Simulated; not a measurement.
## Collinear magnetic orders of GdCoC2

A self-consistent run ends on one state, which hangs on the start. Several orders of GdCoC2 are therefore started and their energies compared.

Calculated with an electronic-structure code; PBEsol with U = 6 eV on Gd f; plane-wave spin-polarised DFT, collinear, default PAW files, self-consistent single point.

**1. The starting structure**

It takes space group Amm2 (No. 38, orthorhombic). Conventional cell: a = 3.643 Å, b = 4.484 Å, c = 6.004 Å, α = 90.00°, β = 90.00°, γ = 90.00°. Gd has 8 C at 2.66 to 2.68 Å and 6 Co at 2.94 to 2.97 Å nearest. Co has 4 C at 1.93 to 1.97 Å and 6 Gd at 2.94 to 2.97 Å nearest. Nearest to C lie 1 C at 1.37 Å and 2 Co at 1.93 to 1.97 Å and 4 Gd at 2.66 to 2.68 Å. Farther neighbours are not listed.

**2. Order 1, typed as ferro ++**

The first start has every moment pointing the same way.

input.yaml

```yaml
crystal:
  lattice:
    - [3.64299258, 0.0, 0.0]
    - [0.0, 2.241891455, 3.00195004]
    - [0.0, -2.241891455, 3.00195004]
  atoms:
    - { symbol: Gd, position: [0.0, 0.00388472, 0.00388472], spin: 7.0 }
    - { symbol: Co, position: [0.5, 0.38828412, 0.38828412], spin: 2.0 }
    - { symbol: C, position: [0.5, 0.84968538, 0.54313322] }
    - { symbol: C, position: [0.5, 0.54313322, 0.84968538] }
magnetization:
  spin_polarized: true
kpoints:
  mp_grid: { grid: [10, 10, 10] }
hamiltonian:
  xc: pbesol
  hubbard: { sites: [{ species: Gd, l: f, u_eff: 6.0 }] }
scf:
  occupations: { method: fermi_dirac, width: 0.1 }
  lower_state_search: "off"
checkpoint:
  write: ground.run
  compress: false
  write_wavefunctions: false
  write_every: 100000
```

Command:

```bash
> dft run input.yaml --threads 4 --pin off --max-ram 8192MiB --backend cpu --events-out ev --progress --plain --runs-dir out
```

Numbers of over 12 decimals in the logs are rounded to 6 here.

The program printed:

```text
Gd: projections on atomic orbitals take those of the free atom [Kr 4d10] 4f7 5s2 5p6 5d1 6s2, of charge +0.00 (hamiltonian.pseudopotentials.projection_atoms); the dataset's partial waves leave at most 2.5e-4 of an orbital's norm unspanned inside its sphere
Co: projections on atomic orbitals take those of the free atom [Ne] 3s2 3p6 3d7 4s2, of charge +0.00 (hamiltonian.pseudopotentials.projection_atoms); the dataset's partial waves leave at most 1.4e-6 of an orbital's norm unspanned inside its sphere
C: projections on atomic orbitals take those of the free atom [He] 2s2 2p2, of charge +0.00 (hamiltonian.pseudopotentials.projection_atoms); the dataset's partial waves leave at most 3.7e-9 of an orbital's norm unspanned inside its sphere
Engine: dft, aarch64-unknown-linux-gnu
Pseudopotentials: kind: paw
Pseudopotential: Gd, paw, valence charge 18, recommended cutoff 420 eV (normal), Gd.paw
Pseudopotential: Co, paw, valence charge 17, recommended cutoff 420 eV (normal), Co.paw
Pseudopotential: C, paw, valence charge 4, recommended cutoff 420 eV (normal), C.paw
Functional definition: PBEsol
  exchange = pbesol_x
  correlation = pbesol_c
Crystal: 4 atoms, lattice volume = 49.035 Å³
Basis set: ecut = 420 eV, 977 PW (Γ)
Bands: 32, of which v1, the nominal top of the filled ones, is band 22 counted from 1 (21 counted from 0)
Symmetry: 4 space group operations
Space group: Amm2 (ITA 38), of the structure as read, at distance tolerance 3.7e-5 Å
Magnetic group: BNS 38.187 (UNI 285), of the structure as read, at distance tolerance 3.7e-5 Å
k-points: 186 of 1000 (time reversal used)
Non-local potential: Gd, projectors of the file, l = 0: 3, l = 1: 2, l = 2: 2, l = 3: 3
Non-local potential: Co, projectors of the file, l = 0: 3, l = 1: 2, l = 2: 3, l = 3: 1
Non-local potential: C, projectors of the file, l = 0: 2, l = 1: 2, l = 2: 1
PAW form: soft (Blöchl's): semilocal exchange-correlation on the pseudo side does not see the compensation charge
PAW frozen core: Gd, regenerated for the run's functional, and the local potential with it (the file was generated under x = pbe(κ = 0.804, μ = 0.219515), c = pbe(β = 0.066725))
PAW frozen core: Co, regenerated for the run's functional, and the local potential with it (the file was generated under x = pbe(κ = 0.804, μ = 0.219515), c = pbe(β = 0.066725))
PAW frozen core: C, regenerated for the run's functional, and the local potential with it (the file was generated under x = pbe(κ = 0.804, μ = 0.219515), c = pbe(β = 0.066725))
PAW one-centre angular grid: Gd, 590 points (default); XC on 64 Gauss nodes
PAW one-centre angular grid: Co, 590 points (default); XC on 64 Gauss nodes
PAW one-centre angular grid: C, 110 points (default); XC on 64 Gauss nodes
Initial density: superposition of atomic densities (chi_scale 0.1, normalization cell, long waves kept (reshape's long-wave potential 0.00 eV rms))
Starting moments: Σ|m| = 9 μB on 2 of 4 sites
Initial wavefunctions: pseudopotential atomic-orbital guess
Functional: x = pbesol(κ = 0.804, μ = 0.123457), c = pbesol(β = 0.046)
SCF iter   1: F=—  HF=-14813.222185 eV  |F-HF|=—  |Δ(HF+E_count)|=         —  Δρ=2.47e-1 (↑2.47e-1 ↓2.43e-1)  dr2=1.48e1  dr2_m=2.22e1  M=8.548 μB ∫|m|=8.809 μB  β_m=0.30  ethr=3.10e-3  ⟨swp⟩=5.8  Hψ=43622  notcnv=0
preconditioner: auto → Kerker (q_TF=auto, 2.669 Å⁻¹)  [metal: Δε(μ)=0.005 eV  Ē_g=11.817 eV  σ=0.100 eV  W_gap=0.01  n_scr=16 (ndim 8)  ℏωp=30.5 eV  f_vac=0.000  D(μ)=2.66/eV (n_scr^D=22)]
spin=Collinear: Kerker preconditioning applied to the charge; magnetization (m = ρ↑ − ρ↓) channel mixes plain (no charge-response kernel on spin).
SCF iter   2: F=—  HF=-14814.464440 eV  |F-HF|=—  |Δ(HF+E_count)|=    1.24e0  Δρ=2.29e-1 (↑1.52e-1 ↓2.29e-1)  dr2=9.17e0  dr2_m=1.41e1  M=7.483 μB ∫|m|=7.764 μB  β_m=0.30  ethr=3.10e-3  ⟨swp⟩=3.0  Hψ=28925  notcnv=0  defer=243
SCF iter   3: F=—  HF=-14814.689085 eV  |F-HF|=—  |Δ(HF+E_count)|=   2.25e-1  Δρ=1.28e-1 (↑1.17e-1 ↓1.28e-1)  dr2=5.83e-1  dr2_m=6.63e0  M=7.689 μB ∫|m|=7.923 μB  β_m=0.30  ethr=3.10e-3  ⟨swp⟩=2.9  Hψ=23986  notcnv=0  defer=800
SCF iter   4: F=—  HF=-14815.112990 eV  |F-HF|=—  |Δ(HF+E_count)|=   4.24e-1  Δρ=9.32e-2 (↑8.91e-2 ↓9.32e-2)  dr2=9.64e-2  dr2_m=3.72e0  M=7.606 μB ∫|m|=7.824 μB  β_m=0.30  ethr=1.36e-3  ⟨swp⟩=2.5  Hψ=23114  notcnv=0  defer=738
SCF iter   5: F=—  HF=-14815.357174 eV  |F-HF|=—  |Δ(HF+E_count)|=   2.44e-1  Δρ=7.30e-2 (↑6.37e-2 ↓7.30e-2)  dr2=2.01e-1  dr2_m=2.07e0  M=7.503 μB ∫|m|=7.708 μB  β_m=0.30  ethr=2.24e-4  ⟨swp⟩=2.3  Hψ=17989  notcnv=0  defer=709
SCF iter   6: F=—  HF=-14815.470773 eV  |F-HF|=—  |Δ(HF+E_count)|=   1.14e-1  Δρ=5.29e-2 (↑5.29e-2 ↓4.57e-2)  dr2=7.41e-2  dr2_m=1.07e0  M=7.499 μB ∫|m|=7.688 μB  β_m=0.30  ethr=2.24e-4  ⟨swp⟩=2.5  Hψ=19761  notcnv=0  defer=709
SCF iter   7: F=—  HF=-14815.546251 eV  |F-HF|=—  |Δ(HF+E_count)|=   7.55e-2  Δρ=4.00e-2 (↑4.00e-2 ↓3.49e-2)  dr2=2.03e-2  dr2_m=6.27e-1  M=7.431 μB ∫|m|=7.611 μB  β_m=0.30  ethr=1.72e-4  ⟨swp⟩=2.6  Hψ=19321  notcnv=0  defer=679
Mixer restart at iter 7: flushing history
spin-set hold released at iteration 7 (site moments contracting): the magnetisation degrees of freedom join the quasi-Newton model from the next iteration; the mixer history was flushed
SCF iter   8: F=—  HF=-14815.589753 eV  |F-HF|=—  |Δ(HF+E_count)|=   4.35e-2  Δρ=2.92e-2 (↑2.92e-2 ↓2.92e-2)  dr2=1.81e-3  dr2_m=3.82e-1  M=7.371 μB ∫|m|=7.541 μB  β_m=0.65  ethr=4.72e-5  ⟨swp⟩=1.6  Hψ=14591  notcnv=0  defer=675
SCF iter   9: F=—  HF=-14815.777150 eV  |F-HF|=—  |Δ(HF+E_count)|=   1.87e-1  Δρ=4.06e-2 (↑4.06e-2 ↓2.66e-2)  dr2=1.59e0  dr2_m=2.25e-2  M=7.229 μB ∫|m|=7.357 μB  β_m=0.65  ethr=4.21e-6  ⟨swp⟩=4.0  Hψ=32588  notcnv=0  defer=670
SCF iter  10: F=—  HF=-14815.666906 eV  |F-HF|=—  |Δ(HF+E_count)|=   1.10e-1  Δρ=1.71e-2 (↑2.38e-3 ↓1.71e-2)  dr2=1.15e-1  dr2_m=3.16e-2  M=7.157 μB ∫|m|=7.280 μB  β_m=0.82  ethr=4.21e-6  ⟨swp⟩=3.9  Hψ=32772  notcnv=0  defer=641
SCF iter  11: F=—  HF=-14815.667966 eV  |F-HF|=—  |Δ(HF+E_count)|=   1.06e-3  Δρ=5.48e-3 (↑1.67e-3 ↓5.48e-3)  dr2=7.10e-3  dr2_m=5.18e-3  M=7.086 μB ∫|m|=7.210 μB  β_m=0.73  ethr=4.21e-6  ⟨swp⟩=2.5  Hψ=23207  notcnv=0  defer=641
SCF iter  12: F=—  HF=-14815.668318 eV  |F-HF|=—  |Δ(HF+E_count)|=   3.52e-4  Δρ=1.66e-3 (↑1.66e-3 ↓8.16e-4)  dr2=3.32e-4  dr2_m=6.57e-4  M=7.042 μB ∫|m|=7.261 μB  β_m=0.63  ethr=4.21e-6  ⟨swp⟩=2.0  Hψ=22081  notcnv=0  defer=641
SCF iter  13: F=—  HF=-14815.668253 eV  |F-HF|=—  |Δ(HF+E_count)|=   6.46e-5  Δρ=9.56e-4 (↑9.56e-4 ↓6.10e-4)  dr2=8.66e-4  dr2_m=2.88e-5  M=7.024 μB ∫|m|=7.292 μB  β_m=0.82  ethr=7.72e-7  ⟨swp⟩=2.0  Hψ=19707  notcnv=0  defer=641
SCF iter  14: F=—  HF=-14815.668222 eV  |F-HF|=—  |Δ(HF+E_count)|=   3.07e-5  Δρ=1.94e-4 (↑5.88e-5 ↓1.94e-4)  dr2=1.25e-5  dr2_m=6.14e-6  M=7.017 μB ∫|m|=7.304 μB  β_m=0.75  ethr=7.72e-7  ⟨swp⟩=1.5  Hψ=12277  notcnv=0  defer=641
SCF iter  15: F=—  HF=-14815.668229 eV  |F-HF|=—  |Δ(HF+E_count)|=   7.04e-6  Δρ=1.23e-4 (↑1.23e-4 ↓1.09e-4)  dr2=1.82e-5  dr2_m=1.22e-7  M=7.019 μB ∫|m|=7.301 μB  β_m=0.88  ethr=2.92e-8  ⟨swp⟩=2.1  Hψ=19355  notcnv=0  defer=641
SCF iter  16: F=—  HF=-14815.668228 eV  |F-HF|=—  |Δ(HF+E_count)|=   9.29e-7  Δρ=5.03e-5 (↑2.74e-5 ↓5.03e-5)  dr2=1.91e-6  dr2_m=9.85e-8  M=7.019 μB ∫|m|=7.300 μB  β_m=0.80  ethr=2.92e-8  ⟨swp⟩=1.1  Hψ=11281  notcnv=0  defer=641
SCF iter  17: F=-14815.668228 eV  HF=-14815.668228 eV  |F-HF|=1.88e-8  |Δ(HF+E_count)|=   9.82e-8  Δρ=7.96e-6 (↑7.96e-6 ↓4.49e-6)  dr2=3.65e-8  dr2_m=1.33e-8  M=7.019 μB ∫|m|=7.301 μB  ethr=2.33e-10  ⟨swp⟩=2.4  Hψ=33173  notcnv=0
SCF 1 converged in 17 iterations: F = -14815.668228 eV  dr2 = 3.65e-8
  greatest PAW one-centre occupation: 1.000 electrons in one spin orbital (limit 2), on the Co atom at site 1 (counted from 0), in its partial waves of l = 1
SCF converged after 17 iterations
Magnetization: 7.0190 μB (25.0095 up, 17.9905 down)
Absolute magnetization: 7.3009 μB (∫|ρ↑−ρ↓|, with the PAW one-centre terms)
Spin contamination: 0.0974 ħ² per cell (⟨S²⟩ above its minimum at these occupations)
Per-site moments (μB) at R_I (Å): [(6.978689, 1.096881), (-0.092418, 0.798162), (-0.010595, 0.566987), (-0.010595, 0.566987)]
Free energy (F): -14815.668228 eV
Harris-Foulkes:  -14815.668228 eV  (|F-HF|=1.88e-8)
Internal energy: -14815.615294 eV  (E = F + TS)
E sigma→0 (E₀):  -14815.641761 eV
Entropy (-TS):   -0.052934 eV (-13.233 meV/atom)
Fermi energy:    15.305065 eV
--- Per-component energies (eV) ---
  E_band       = -237.311881
  E_kinetic    = 1041.135952
  E_local      = -5452.611456  (includes V_loc(G=0)·N_el)
  E_nonlocal   = 796.841636
  E_hartree    = 2290.644860
  E_xc         = -488.005789
  E_vxc        = -579.800187  (∫ρ·V_xc dr)
  E_hubbard    = 0.131789  (on-site DFT+U / exact-exchange correction)
  E_vhub       = -20.830748  (the Hubbard potential's part of the band-sum identity)
  E_paw        = -8017.501321  (= ΣΔE_a)
  E_vpaw       = -603.342910  (= ΣTr[D̂ρ^β])
  E_aug_tail   = 0.000079  (compensation charges beyond the density's cutoff)
  E_ewald      = -4987.142836
  E_core_change = 0.891791  (= ΣΔE_core)
  E_smearing   = -0.052934  (= −TS)
  E_closure    = -0.000000  (closes the sum)
  Σ components = -14815.668228   (vs F -14815.668228, Δ=0.00e0)
Occupation matrices written to <dir>
```

Wall time 26 s (4 threads of Arm Neoverse V2, shared host); peak memory 0.86 GiB.

In the SCF lines HF is the Harris–Foulkes energy and dr2 the Hartree energy of the density residual, in eV; the loop may stop once dr2 is under the threshold and the program's other checks hold. Hψ counts applications of the Hamiltonian.

Site moment by atom:

```tsv
atom	site moment (μB)
Gd1	6.98
Co2	-0.09
C3	-0.01
C4	-0.01
```

The run ends ferromagnetic, with moments up to 6.98 μB; some typed moments fell under 0.15 μB.

**3. Run 2 (antiferro q=(0,0,1/2) +−+−)**

Wavevectors q are in fractions of the reciprocal vectors of the first cell as typed.

Now an order with opposed moments, at the same cutoff and smearing.

The cell is doubled to 8 atoms to hold this order.

input.yaml, the sections that differ from step 2:

```yaml
crystal:
  lattice:
    - [3.64299258, 0.0, 0.0]
    - [0.0, 2.241891455, 3.00195004]
    - [0.0, -4.48378291, 6.00390008]
  atoms:
    - { symbol: Gd, position: [0.0, 0.00388472, 0.00194236], spin: 7.0 }
    - { symbol: Gd, position: [0.0, 0.00388472, 0.50194236], spin: -7.0 }
    - { symbol: Co, position: [0.5, 0.38828412, 0.19414206], spin: 2.0 }
    - { symbol: Co, position: [0.5, 0.38828412, 0.69414206], spin: -2.0 }
    - { symbol: C, position: [0.5, 0.84968538, 0.27156661] }
    - { symbol: C, position: [0.5, 0.84968538, 0.77156661] }
    - { symbol: C, position: [0.5, 0.54313322, 0.42484269] }
    - { symbol: C, position: [0.5, 0.54313322, 0.92484269] }
kpoints:
  mp_grid: { grid: [10, 10, 5] }
output:
  write_density: true
  write_potential: true
  elf: true
  volumetric_format: npy
# magnetization, hamiltonian, scf, checkpoint: as in step 2
```

The program printed:

```text
[...]
Crystal: 8 atoms, lattice volume = 98.070 Å³
Basis set: ecut = 420 eV, 1933 PW (Γ)
Bands: 63, of which v1, the nominal top of the filled ones, is band 43 counted from 1 (42 counted from 0)
Symmetry: 2 space group operations
[...]
k-points: 156 of 500 (time reversal used)
[...]
Starting moments: Σ|m| = 18 μB on 4 of 8 sites
Starting magnetic order: antiferromagnet; a translation exchanges its spin sublattices: spin-degenerate at every k-point
[...]
SCF iter   1: F=—  HF=-29626.768175 eV  |F-HF|=—  |Δ(HF+E_count)|=         —  Δρ=2.43e-1 (↑2.43e-1 ↓2.43e-1)  dr2=2.91e1  dr2_m=4.40e1  M=0.000 μB ∫|m|=17.615 μB  β_m=0.30  ethr=3.10e-3  ⟨swp⟩=5.9  Hψ=35673  notcnv=0  defer=23
[...]
SCF iter  17: F=-29631.332024 eV  HF=-29631.332024 eV  |F-HF|=4.09e-8  |Δ(HF+E_count)|=   8.23e-8  Δρ=6.79e-6 (↑6.79e-6 ↓6.79e-6)  dr2=8.53e-8  dr2_m=2.66e-8  M=0.000 μB ∫|m|=14.455 μB  ethr=1.16e-10  ⟨swp⟩=10.9  Hψ=41998  notcnv=0
SCF 1 converged in 17 iterations: F = -29631.332024 eV  dr2 = 8.53e-8
[...]
SCF converged after 17 iterations
Magnetization: 0.0000 μB (43.0000 up, 43.0000 down)
Absolute magnetization: 14.4585 μB (∫|ρ↑−ρ↓|, with the PAW one-centre terms)
[...]
Per-site moments (μB) at R_I (Å): [(6.973432, 1.096881), (-6.973432, 1.096881), (-0.056005, 0.798162), (0.056005, 0.798162), (-0.00339592, 0.566987), (0.00339592, 0.566987), (0.011783, 0.566987), (-0.011783, 0.566987)]
Free energy (F): -29631.332024 eV
[...]
Internal energy: -29631.225852 eV  (E = F + TS)
E sigma→0 (E₀):  -29631.278938 eV
Entropy (-TS):   -0.106171 eV (-13.271 meV/atom)
Fermi energy:    15.302046 eV
[...]
--- Band table (eV; the first three rows and the last of 312) ---
  k-point 0 ↑: bands = [... 39 lower, 14.0741, 14.2980, 14.8579, 15.1451, 16.0762, 16.4737, 16.8722, 17.0229, ... 16 higher]
  k-point 1 ↑: bands = [... 39 lower, 14.0178, 14.2203, 14.8119, 15.0342, 16.1073, 16.4622, 17.0784, 17.1112, ... 16 higher]
  k-point 2 ↑: bands = [... 39 lower, 13.9724, 14.0571, 14.7796, 14.8669, 16.1481, 16.4702, 17.2574, 17.4014, ... 16 higher]
  k-point 155 ↓: bands = [... 39 lower, 14.2343, 14.4427, 14.6446, 14.6848, 15.3436, 15.4495, 17.5787, 17.9902, ... 16 higher]
Occupation matrices written to <dir>
```

Run time: 50 s. Hardware: 4 threads; peak memory 1.6 GiB; 3.3 min of CPU time.

Site moment by atom:

```tsv
atom	site moment (μB)
Gd1	6.97
Gd2	-6.97
Co3	-0.06
Co4	0.06
C5	0.00
C6	0.00
C7	0.01
C8	-0.01
```

The run ends antiferromagnetic, with moments up to 6.97 μB; some typed moments fell under 0.15 μB, 0.554 meV an atom above the first run in free energy.

**4. Run 3 (antiferro q=(1/2,1/2,1/2) +−+−)**

The density is converged from the given moments; the state reached depends on that start.

This order needs a doubled cell of 8 atoms.

This run holds the same structure in another cell (a 3.643 → 7.286 Å, b 3.747 → 5.226 Å, c 7.493 → 5.226 Å, α 73.5 → 50.8°, β 90.0 → 45.8°, γ 90.0 → 45.8°).

input.yaml, the sections that differ from step 3:

```yaml
crystal:
  lattice:
    - [7.28598516, 0.0, 0.0]
    - [3.64299258, 2.241891455, 3.00195004]
    - [3.64299258, -2.241891455, 3.00195004]
  atoms:
    - { symbol: Gd, position: [0.99611528, 0.00388472, 0.00388472], spin: 7.0 }
    - { symbol: Gd, position: [0.49611528, 0.00388472, 0.00388472], spin: -7.0 }
    - { symbol: Co, position: [0.86171588, 0.38828412, 0.38828412], spin: 2.0 }
    - { symbol: Co, position: [0.36171588, 0.38828412, 0.38828412], spin: -2.0 }
    - { symbol: C, position: [0.5535907, 0.84968538, 0.54313322] }
    - { symbol: C, position: [0.0535907, 0.84968538, 0.54313322] }
    - { symbol: C, position: [0.5535907, 0.54313322, 0.84968538] }
    - { symbol: C, position: [0.0535907, 0.54313322, 0.84968538] }
kpoints:
  mp_grid: { grid: [5, 10, 10] }
# magnetization, hamiltonian, scf, checkpoint: as in step 3
# output: removed
```

The program printed:

```text
[...]
Crystal: 8 atoms, lattice volume = 98.070 Å³
Basis set: ecut = 420 eV, 1949 PW (Γ)
Bands: 63, of which v1, the nominal top of the filled ones, is band 43 counted from 1 (42 counted from 0)
Symmetry: 2 space group operations
[...]
k-points: 141 of 500 (time reversal used)
[...]
Starting moments: Σ|m| = 18 μB on 4 of 8 sites
[...]
Free energy (F): -29631.329424 eV
[...]
Internal energy: -29631.222769 eV  (E = F + TS)
E sigma→0 (E₀):  -29631.276097 eV
Entropy (-TS):   -0.106654 eV (-13.332 meV/atom)
Fermi energy:    15.301637 eV
[...]
Occupation matrices written to <dir>
[key lines of the parts left out:]
SCF converged after 18 iterations
Magnetization: 0.0000 μB (43.0000 up, 43.0000 down)
```

The job ended after 43 s (4 threads; peak memory 1.5 GiB).

Site moment by atom:

```tsv
atom	site moment (μB)
Gd1	6.97
Gd2	-6.97
Co3	0.00
Co4	0.00
C5	0.00
C6	0.00
C7	0.00
C8	0.00
```

The run ends antiferromagnetic, with moments up to 6.97 μB; some typed moments fell under 0.15 μB, 0.879 meV an atom above the first run in free energy.

(Continued in part 2 of 2.)

[Logs and program files are shortened in this print: banners, set-up blocks, solver, clock and traceback lines can be left out without a mark of their own.]

[Logs are printed without paths, hosts, clocks, repeated set-up lines and the standing remarks that a program may print on its own settings, such as how far it seeks lower states.]

[Hosts, paths, dates, database ids (printed as entryN), source tags and the programs' standing remarks are cut or masked in the printed files.]

[Where a cell is said to come from a database of computed structures, the database is the Materials Project.]
